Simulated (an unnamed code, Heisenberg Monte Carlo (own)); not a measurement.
## MnHO2: checking a spin model with pencil and paper

Task: from a short table of exchange couplings for MnHO2, derive the molecular field and what follows from it.

Main program and level: unnamed code; LDA with U = 4 eV on Mn d; plane-wave spin-polarised DFT, collinear, default PAW files, exchange couplings from one run's states.

In doubt: couplings from runs with rigid moments are approximate, which bears on exchange couplings and what follows from them.

### 1. Starting point

The structure is monoclinic, space group Cm (No. 8). The conventional cell has a = 5.659 Å, b = 2.888 Å, c = 4.752 Å, α = 90.00°, β = 107.53°, γ = 90.00°. Mn has 6 O at 1.91 to 2.32 Å nearest. Nearest to H lie 1 O at 1.03 Å. Nearest to O lie 1 H at 1.03 Å and 3 Mn at 1.96 to 2.32 Å. Nearest to O lie 1 H at 1.48 Å and 3 Mn at 1.91 to 2.24 Å. Farther neighbours and most contacts between anions are not listed.

### 2. What the run gave

Input file input.yaml:

```yaml
crystal:
  lattice:
    - [2.8296732165, -1.4440645244, 0.0]
    - [5.659346433, 2.8881290488, 0.0]
    - [-1.4312553394, 0.0, 4.5313554163]
  atoms:
    - { symbol: Mn, position: [0.97790659, 0.488953295, 0.01877441], spin: 3.3 }
    - { symbol: Mn, position: [0.97790659, 0.988953295, 0.01877441], spin: -3.3 }
    - { symbol: H, position: [0.48433956, 0.24216978, 0.55472081] }
    - { symbol: H, position: [0.48433956, 0.74216978, 0.55472081] }
    - { symbol: O, position: [0.55517488, 0.27758744, 0.78247092] }
    - { symbol: O, position: [0.55517488, 0.77758744, 0.78247092] }
    - { symbol: O, position: [0.38962752, 0.19481376, 0.22882038] }
    - { symbol: O, position: [0.38962752, 0.69481376, 0.22882038] }
magnetization:
  spin_polarized: true
kpoints:
  mp_grid: { grid: [10, 5, 6] }
  band_path:
    path:
      - [0.0, 0.0, 0.0]
      - [-0.5, -0.5, 0.0]
      - [0.0, -0.5, 0.0]
      - [0.0, 0.0, 0.0]
      - [0.0, 0.0, 0.5]
      - [-0.5, -1.0, 0.5]
      - [0.0, 0.0, 0.0]
    npoints: 11
hamiltonian:
  xc: lda
  hubbard:
    sites: [{ species: Mn, l: d, u_eff: 4.0, starting_ns: occupation_matrices }]
scf:
  occupations: { method: fermi_dirac, width: 0.1 }
  lower_state_search: "off"
output:
  write_bands: true
  eigenstates:
    nscf_kmesh: { grid: [10, 5, 6] }
    top_band: c42
    exchange_couplings: { magnetic: [{ species: Mn }] }
checkpoint:
  read: ground.run
```

Run with:

```console
> dft run input.yaml --threads 2 --pin off --max-ram 5120MiB --backend cpu --events-out ev --progress --plain --runs-dir out
```

Numbers of over 12 decimals in the logs are rounded to 6 here.

The log of the run:

```text
[...]
k-point 0 ↑: bands = [... 24 lower, 5.2895, 5.4428, 5.7112, 7.0093, 9.3438, 10.2948, 10.5355, 10.8684, ... 8 higher]
  k-point 1 ↑: bands = [... 24 lower, 5.3572, 5.4250, 5.5420, 6.9887, 9.2573, 10.3068, 10.5509, 10.8798, ... 8 higher]
  k-point 2 ↑: bands = [... 24 lower, 5.1010, 5.5016, 5.6706, 6.9182, 9.0678, 10.3307, 10.5923, 10.9028, ... 8 higher]
  k-point 151 ↓: bands = [... 24 lower, 4.8723, 5.2800, 5.4609, 6.5676, 8.8582, 10.4612, 10.7029, 10.9599, ... 8 higher]
Occupation matrices written to <dir>
[key lines of the parts left out:]
SCF converged after 13 iterations
Magnetization: -0.0000 μB (28.0000 up, 28.0000 down)
Free energy (F): -9932.028202 eV
Fermi energy:    7.794611 eV
```

It took 22 min on 2 threads of Arm Neoverse V2, shared host; peak memory 1.7 GiB.

This run about the antiferromagnetic state, at constrained moments, gave the couplings below. The convention is E = −Σ J_ij e_i·e_j over ordered pairs of unit vectors, so every pair counts twice and J > 0 favours parallel moments. The Mn atoms that carry the moments see the same couplings, so one of them stands for all; s is +1 for neighbours whose moment is parallel in this state and −1 for opposed ones.

```csv
distance (Å),neighbours z,s,J (meV)
2.89,2,-1,-6.65
3.18,2,+1,-0.909
3.18,2,-1,-1.36
4.75,2,+1,0.367
4.96,2,+1,0.287
4.96,2,-1,0.271
```

Shells beyond 4.96 Å are left out: from this cut on the running sum stays, over the next shells, within 2.5 % of the sum out to 11.7 Å, so closeness to the program's value is partly built in; the exercise shows the formula.

### 3. The molecular field

In mean field each spin sees h = 2 J₀ m along its own direction, with J₀ = Σ z s J (the 2 comes from counting each pair twice). For classical unit spins m = coth x − 1/x with x = h/k_BT, which is x/3 for small x, so order sets in at k_BT = 2 J₀/3.

| distance (Å) | z × s × J | term (meV) | running J₀ (meV) | 2 J₀/3k_B (K) |
| --- | --- | --- | --- | --- |
| 2.89 | 2 × (-1) × (-6.65) | 13.3 | 13.3 | 103 |
| 3.18 | 2 × (+1) × (-0.909) | -1.82 | 11.5 | 88.8 |
| 3.18 | 2 × (-1) × (-1.36) | 2.72 | 14.2 | 110 |
| 4.75 | 2 × (+1) × (0.367) | 0.734 | 14.9 | 116 |
| 4.96 | 2 × (+1) × (0.287) | 0.574 | 15.5 | 120 |
| 4.96 | 2 × (-1) × (0.271) | -0.542 | 15.0 | 116 |

With k_B = 0.08617 meV/K: T = 2 × 14.97 / (3 × 0.08617) = 116 K. The program, summing all shells, gives 114 K.

### 4. Energies of other orders

The energy of a collinear order is −Σ z s J a spin, with the signs s of that order. Summed by program over every pair out to 11.7 Å, against the free energies of self-consistent runs at a smearing of 0.1 eV (meV a magnetic atom, above «antiferro q=(0,1/2,0) +−»; q in fractions of the reciprocal vectors of the smallest cell):

| typed order | from the couplings | self-consistent | largest moment (μB) |
| --- | --- | --- | --- |
| antiferro q=(0,1/2,1/2) +− | 0.787 | 0.767 | 3.29 |
| antiferro q=(1/2,1/2,0) +− | 23.4 | 23.1 | 3.30 |
| ferro + | 30.5 | 29.4 | 3.33 |
| antiferro q=(0,0,1/2) +− | 34.7 | 34.2 | 3.32 |

### 5. Summary of results

```
J₀ from the table                     : 15.0 meV
mean-field temperature by hand        : 116 K
mean-field temperature of the program : 114 K
```

What this shows: The table gives J₀ = 15.0 meV and a mean-field temperature of 116 K, 1.6 % from the program's value. Summed by distance, the neighbours at 2.89 Å support the order most, with 13.3 meV. The negative terms, 2 of 6, work against the order and lower J₀ by 2.36 meV together. The couplings miss the energies of the other orders by up to 4 %; leaving out the last 1 Å of pairs moves the sums by under 0.01 meV. Fluctuations lower the estimate: 41.2 K by Tyablikov and 43.4 K by Monte Carlo (own code), smoothed heat-capacity peak, against 114 K in mean field.

To bear in mind: In sibling runs with other settings (the kind of rotation; 1 of 1 at rigid moments) this order has 105 K in mean field. This exercise is set only for crystals whose listed pairs give the program's mean-field value within 4 %, so that agreement is no test of the method. Temperatures are for classical spins of fixed length. The cell is a computed entry of a database, at its computed volume; whether it is the phase that this substance takes at low temperature was not checked, so the results belong to this structure alone. The program's own search for lower states was off in the run that this rests on.

[Logs and program files are shortened in this print: banners, set-up blocks, solver, clock and traceback lines can be left out without a mark of their own.]

[Logs are printed without paths, hosts, clocks, repeated set-up lines and the standing remarks that a program may print on its own settings, such as how far it seeks lower states.]

[Hosts, paths, dates, database ids (printed as entryN), source tags and the programs' standing remarks are cut or masked in the printed files.]

[Where a cell is said to come from a database of computed structures, the database is the Materials Project.]
